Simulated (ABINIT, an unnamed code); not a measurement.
# CsCl (Pm-3m): from Born charge to LO-TO splitting

Aim: work out the LO frequency and the static dielectric constant of CsCl (Pm-3m) from one linear-response run, then check them.

Program: ABINIT 10.8.3. Level of theory: DFT LDA, scalar-relativistic, plane waves, PseudoDojo norm-conserving pseudopotentials. Results are calculated unless marked as measured.

## Step 1: The relaxed structure

The structure is cubic, space group Pm-3m (No. 221). The conventional cell has a = 3.968 Å, b = 3.968 Å, c = 3.968 Å, α = 90.00°, β = 90.00°, γ = 90.00°. Nearest to Cs lie 8 Cl at 3.44 Å. Cl has 8 Cs at 3.44 Å nearest. Farther neighbours and most contacts between anions are not listed.

Coordinates:

```
Cs Cl
1.0
     3.96798    0.00000    0.00000
     0.00000    3.96798    0.00000
     0.00000    0.00000    3.96798
Cs Cl
1 1
Cartesian
  0.0000 0.0000 0.0000
  1.9840 1.9840 1.9840
```

This is the cell after its relaxation at this level of theory, not the database cell from which that began.

## Step 2: What the response run gave

A linear-response run on the relaxed cell, with the response to an electric field; only its zone-centre results are used. Cutoff 24 Ha, k mesh 6×6×6 with shifts.

Numbers of over 12 decimals in the logs are rounded to 6 here.

The program printed:

```text
[banners, grids, parts of the stress and lines that vanish by symmetry left out]
- input  file    -> dfpt_gamma.abi
- output file    -> dfpt_gamma.abo
- root for input  files -> dfpt_gammai
[...]
DATASET    1 : space group Pm -3 m (#221); Bravais cP (primitive cubic)
[...]
nfft =       46656          nkpt =         108
[...]
DATASET    2 : space group Pm -3 m (#221); Bravais cP (primitive cubic)
[...]
nfft =       46656          nkpt =         108
[...]
== DATASET  1 ==================================================================
[...]
cutoff_energies: {ecut:  24.0, pawecutdg:  -1.0, }
[...]
- 17.00000   7.00000  180309                  znucl, zion, pspdat
[...]
Perturbation : derivative vs k along direction   1
[...]
-ETOT  1  -11.747851209760     -1.175E+01 3.673E-02 0.000E+00
 ETOT  2  -11.761931062434     -1.408E-02 3.076E-04 0.000E+00
 ETOT  3  -11.762292725948     -3.617E-04 1.415E-05 0.000E+00
 ETOT  4  -11.762305526565     -1.280E-05 4.861E-07 0.000E+00
 ETOT  5  -11.762306010206     -4.836E-07 2.985E-08 0.000E+00
[...]
At SCF step   15   max residual=  1.00E-20 < tolwfr=  1.00E-20 =>converged.
[...]
Perturbation : derivative vs k along direction   2
[...]
-ETOT  1  -11.747896432688     -1.175E+01 3.444E-02 0.000E+00
[...]
At SCF step   15   max residual=  1.00E-20 < tolwfr=  1.00E-20 =>converged.
[...]
Perturbation : derivative vs k along direction   3
[...]
-ETOT  1  -11.747851227840     -1.175E+01 3.673E-02 0.000E+00
[...]
At SCF step   15   max residual=  1.00E-20 < tolwfr=  1.00E-20 =>converged.
[...]
1        1       1.0663672397   -0.0000000000
     1        2       0.0000000000    0.0000000000
     1        3       0.0000000000    0.0000000000
     2        1       0.0000000000    0.0000000000
     2        2       1.0663672397    0.0000000000
     2        3       0.0000000000    0.0000000000
     3        1       0.0000000000    0.0000000000
     3        2       0.0000000000    0.0000000000
     3        3       1.0663672396   -0.0000000000
[...]
== DATASET  2 ==================================================================
[...]
cutoff_energies: {ecut:  24.0, pawecutdg:  -1.0, }
[...]
Perturbation : displacement of atom   1   along direction   1
[...]
-ETOT  1  0.998072     -5.298E+02 2.501E+00 4.122E+01
[...]
At SCF step   11       vres2   =  1.33E-12 < tolvrs=  1.00E-10 =>converged.
[...]
Perturbation : displacement of atom   2   along direction   1
[...]
-ETOT  1   1.320503     -6.867E+02 1.405E+00 6.783E+02
[...]
At SCF step   11       vres2   =  2.99E-12 < tolvrs=  1.00E-10 =>converged.
[...]
Perturbation : homogeneous electric field along direction   1
[...]
-ETOT  1  -44.418934186365     -4.442E+01 2.736E-01 1.024E+04
[...]
ETOT 12  -50.918755247653     -2.302E-12 9.200E-15 1.247E-09
 ETOT 13  -50.918755247654     -4.476E-13 2.238E-15 4.591E-11
 At SCF step   13       vres2   =  4.59E-11 < tolvrs=  1.00E-10 =>converged.
[...]
Dielectric tensor, in cartesian coordinates,
[...]
1    4   1    4         3.1615198701        -0.0000000000
   1    4   2    4        -0.0000000000        -0.0000000000
   1    4   3    4        -0.0000000000        -0.0000000000
   2    4   1    4        -0.0000000000        -0.0000000000
   2    4   2    4         3.1615198701        -0.0000000000
   2    4   3    4        -0.0000000000        -0.0000000000
   3    4   1    4        -0.0000000000        -0.0000000000
   3    4   2    4        -0.0000000000        -0.0000000000
   3    4   3    4         3.1615198701        -0.0000000000
  Effective charges, in cartesian coordinates,
[...]
1    1   1    4         1.3518791705         0.0000000000
   2    1   1    4         0.0000000000         0.0000000000
   3    1   1    4         0.0000000000         0.0000000000
   1    2   1    4        -1.3518290811         0.0000000000
   2    2   1    4         0.0000000000         0.0000000000
[...]
Effective charges, in cartesian coordinates,
[...]
2    4   1    2         0.0000000000         0.0000000000
   3    4   1    2         0.0000000000         0.0000000000
   1    4   2    2         0.0000000000         0.0000000000
   2    4   2    2        -1.3518286781         0.0000000000
   3    4   2    2         0.0000000000         0.0000000000
   1    4   3    2         0.0000000000         0.0000000000
   2    4   3    2         0.0000000000         0.0000000000
   3    4   3    2        -1.3518286781         0.0000000000
  Phonon wavevector (reduced coordinates) :  0.00000  0.00000  0.00000
 Phonon energies in Hartree :
[...]
Phonon frequencies in cm-1    :
-  2.868049E-01  2.868051E-01  2.868056E-01  1.115762E+02  1.115762E+02
-  1.115762E+02
  Phonon at Gamma, with non-analyticity in the
[...]
Phonon energies in Hartree :
[...]
Phonon frequencies in cm-1    :
-  2.868049E-01  2.868051E-01  2.868149E-01  1.115762E+02  1.115762E+02
-  1.694589E+02
  Phonon at Gamma, with non-analyticity in the
[...]
Phonon energies in Hartree :
[...]
Phonon frequencies in cm-1    :
-  2.868049E-01  2.868056E-01  2.868145E-01  1.115762E+02  1.115762E+02
-  1.694589E+02
  Phonon at Gamma, with non-analyticity in the
[...]
Phonon energies in Hartree :
[...]
Phonon frequencies in cm-1    :
-  2.868051E-01  2.868056E-01  2.868143E-01  1.115762E+02  1.115762E+02
-  1.694589E+02
[...]
fcart2     0.0000000000E+00  0.0000000000E+00  0.0000000000E+00
           strten2     0.0000000000E+00  0.0000000000E+00  0.0000000000E+00
================================================================================
```

```
                       quantity    value
             cell volume Ω (Å³)   62.475
                 mass of Cs (u)  132.905
                 mass of Cl (u)   35.450
     Born charge of Cs, raw (e)    1.352
     Born charge of Cl, raw (e)   -1.352
                             ε∞    3.162
ω(TO) after the sum rule (cm⁻¹)    111.6
```

## Step 3: The calculation

The charges must sum to zero over the cell; taking off their mean, 0.000 e, leaves Z* = 1.352 e on Cs. In the polar mode Cs moves against Cl, so the reduced mass is μ = 132.91 × 35.45 / 168.36 = 27.985 u.

A longitudinal wave builds up a field that adds to the restoring force: ω(LO)² = ω(TO)² + 4π Z*² / (μ Ω ε∞), in Hartree atomic units. With μ = 51014 electron masses and Ω = 421.61 bohr³ the second term is 3.3773e-07 Ha², or 16268 cm⁻² (1 Ha = 219474.6 cm⁻¹).

So ω(LO) = √(12448 + 16268) = 169.5 cm⁻¹, and by the Lyddane-Sachs-Teller relation ε₀ = ε∞ (ω(LO)/ω(TO))² = 7.29.

## Step 4: Check against the program

The analysis program adds the same non-analytic term to the full matrix.

The program printed:

```text
[banners, grids, parts of the stress and lines that vanish by symmetry left out]
-outvars_anaddb: echo values of input variables ----------------------

 Flags :
[...]
Dielectric Tensor and Effective Charges
[...]
Effective charge tensors after
[...]
Phonon wavevector (reduced coordinates) :  0.00000  0.00000  0.00000
 Phonon energies in Hartree :
[...]
Phonon energies in meV     :
-  0.000000E+00  0.000000E+00  0.000000E+00  1.383352E+01  1.383352E+01
-  1.383352E+01
 Phonon frequencies in cm-1    :
-  0.000000E+00  0.000000E+00  0.000000E+00  1.115748E+02  1.115748E+02
-  1.115748E+02
 Phonon frequencies in Thz     :
-  0.000000E+00  0.000000E+00  0.000000E+00  3.344930E+00  3.344930E+00
-  3.344930E+00
 Phonon energies in Kelvin  :
-  0.000000E+00  0.000000E+00  0.000000E+00  1.605313E+02  1.605313E+02
-  1.605313E+02
[...]
-  1  0.00000000E+00  0.00000000E+00  1.80510667E-03
-     0.00000000E+00  0.00000000E+00  0.00000000E+00
-  2  0.00000000E+00  0.00000000E+00  1.80510730E-03
-     0.00000000E+00  0.00000000E+00  0.00000000E+00
[...]
-  1  0.00000000E+00 -1.80510667E-03  0.00000000E+00
-     0.00000000E+00  0.00000000E+00  0.00000000E+00
-  2  0.00000000E+00 -1.80510730E-03  0.00000000E+00
-     0.00000000E+00  0.00000000E+00  0.00000000E+00
[...]
-  1  1.80510667E-03  0.00000000E+00  0.00000000E+00
-     0.00000000E+00  0.00000000E+00  0.00000000E+00
-  2  1.80510730E-03  0.00000000E+00  0.00000000E+00
-     0.00000000E+00  0.00000000E+00  0.00000000E+00
[...]
-  1  0.00000000E+00  0.00000000E+00  9.32301362E-04
-     0.00000000E+00  0.00000000E+00  0.00000000E+00
-  2  0.00000000E+00  0.00000000E+00 -3.49501927E-03
-     0.00000000E+00  0.00000000E+00  0.00000000E+00
[...]
-  1  0.00000000E+00  9.32301362E-04  0.00000000E+00
-     0.00000000E+00  0.00000000E+00  0.00000000E+00
-  2  0.00000000E+00 -3.49501927E-03  0.00000000E+00
-     0.00000000E+00  0.00000000E+00  0.00000000E+00
[...]
-  1  9.32301362E-04  0.00000000E+00  0.00000000E+00
-     0.00000000E+00  0.00000000E+00  0.00000000E+00
-  2 -3.49501927E-03  0.00000000E+00  0.00000000E+00
-     0.00000000E+00  0.00000000E+00  0.00000000E+00
[...]
-     1         -0.000000    -0.000000    -0.000000     0.000000
-     2         -0.000000     0.000000    -0.000000     0.000000
-     3         -0.000000    -0.000000     0.000000     0.000000
-     4         -0.000000     0.000000     1.654607     1.654607
-     5          0.000000     1.654607    -0.000000     1.654607
-     6          1.654607    -0.000000     0.000000     1.654607
[...]
-   1     Real    0.0000E+00  0.0000E+00  0.0000E+00  0.0000E+00  0.0000E+00  0.0000E+00  0.0000E+00
[...]
-  2.101024E+01
 Phonon frequencies in cm-1    :
-  0.000000E+00  0.000000E+00  0.000000E+00  1.115748E+02  1.115748E+02
-  1.694590E+02
 Phonon frequencies in Thz     :
-  0.000000E+00  0.000000E+00  0.000000E+00  3.344930E+00  3.344930E+00
-  5.080252E+00
 Phonon energies in Kelvin  :
-  0.000000E+00  0.000000E+00  0.000000E+00  1.605313E+02  1.605313E+02
-  2.438137E+02
[...]
-  1  0.00000000E+00  0.00000000E+00  1.80510667E-03
-     0.00000000E+00  0.00000000E+00  0.00000000E+00
-  2  0.00000000E+00  0.00000000E+00  1.80510730E-03
-     0.00000000E+00  0.00000000E+00  0.00000000E+00
[...]
Phonon at Gamma, with non-analyticity in the
[...]
Phonon energies in Hartree :
[...]
Phonon energies in meV     :
-  0.000000E+00  0.000000E+00  0.000000E+00  1.383352E+01  1.383352E+01
-  2.101024E+01
 Phonon frequencies in cm-1    :
-  0.000000E+00  0.000000E+00  0.000000E+00  1.115748E+02  1.115748E+02
-  1.694590E+02
 Phonon frequencies in Thz     :
-  0.000000E+00  0.000000E+00  0.000000E+00  3.344930E+00  3.344930E+00
-  5.080252E+00
 Phonon energies in Kelvin  :
-  0.000000E+00  0.000000E+00  0.000000E+00  1.605313E+02  1.605313E+02
-  2.438137E+02
[...]
Phonon at Gamma, with non-analyticity in the
[...]
Phonon energies in Hartree :
[...]
Phonon energies in meV     :
-  0.000000E+00  0.000000E+00  0.000000E+00  1.383352E+01  1.383352E+01
-  2.101024E+01
 Phonon frequencies in cm-1    :
-  0.000000E+00  0.000000E+00  0.000000E+00  1.115748E+02  1.115748E+02
-  1.694590E+02
 Phonon frequencies in Thz     :
-  0.000000E+00  0.000000E+00  0.000000E+00  3.344930E+00  3.344930E+00
-  5.080252E+00
 Phonon energies in Kelvin  :
-  0.000000E+00  0.000000E+00  0.000000E+00  1.605313E+02  1.605313E+02
-  2.438137E+02
[...]
-  1  3.28982891E-07 -1.80510638E-03 -1.00617019E-06
-     0.00000000E+00  0.00000000E+00  0.00000000E+00
-  2  3.29103430E-07 -1.80510690E-03 -1.00605012E-06
-     0.00000000E+00  0.00000000E+00  0.00000000E+00
[...]
-  1  1.80510665E-03  3.28898100E-07  2.43222886E-07
-     0.00000000E+00  0.00000000E+00  0.00000000E+00
-  2  1.80510716E-03  3.28777800E-07  2.43102556E-07
-     0.00000000E+00  0.00000000E+00  0.00000000E+00
[...]
-  1  1.01445751E-04  6.02633448E-04 -7.04079198E-04
-     0.00000000E+00  0.00000000E+00  0.00000000E+00
-  2 -3.80300692E-04 -2.25915739E-03  2.63945808E-03
-     0.00000000E+00  0.00000000E+00  0.00000000E+00
[...]
-  1  7.54430898E-04 -4.65070046E-04 -2.89360852E-04
-     0.00000000E+00  0.00000000E+00  0.00000000E+00
-  2 -2.82821696E-03  1.74345854E-03  1.08475842E-03
-     0.00000000E+00  0.00000000E+00  0.00000000E+00
[...]
Direction                     Dielectric constant
[...]
0.00000   0.00000   1.00000      7.29277062
   1.00000   1.00000   1.00000      7.29277062
-
```

```
    quantity  by hand  program
ω(LO) (cm⁻¹)    169.5    169.5
          ε₀     7.29     7.29
```

## Step 5: What came out

```json
{
 "TO mode": "111.6 cm⁻¹",
 "LO mode": "169.5 cm⁻¹",
 "static dielectric constant": "7.293"
}
```

The LO mode of CsCl (Pm-3m) lies at 169 cm⁻¹, 58 cm⁻¹ above the TO mode; the formula meets the program within 0.1 cm⁻¹, as it must for a cubic crystal with one polar mode. ω(LO)² − ω(TO)² goes with Z*²/ε∞: an error of 5 % in ε∞ would move the LO mode by 2.3 cm⁻¹, and semilocal functionals tend to overestimate ε∞. These are harmonic values at zero temperature, at the volume of this functional, for the structure held cubic; stability elsewhere in the zone is no part of this calculation.

Measured cost of this study's runs, whether or not they are used above (ABINIT, LDA, CsCl, 2 atoms, k-mesh 6×6×6, cutoff 24 Ha), on shared hosts:

| run | hardware | wall time |
| --- | --- | --- |
| single point | 2 MPI ranks of Arm Neoverse N1 | 9 s |
| zone-centre linear response | 2 MPI ranks of Arm Neoverse N1 | 4.8 min |
| zone-centre analysis | 1 thread of Arm Neoverse N1 | 0.53 s |

Each time is that of one step. Some steps read the files of earlier runs, which need not all be listed here.

[Host names and launcher messages were left out of these logs when they were recorded.]

[Logs are printed without paths, hosts, clocks, repeated set-up lines and the standing remarks that a program may print on its own settings, such as how far it seeks lower states.]

[Hosts, paths, dates, database ids (printed as entryN), source tags and the programs' standing remarks are cut or masked in the printed files.]
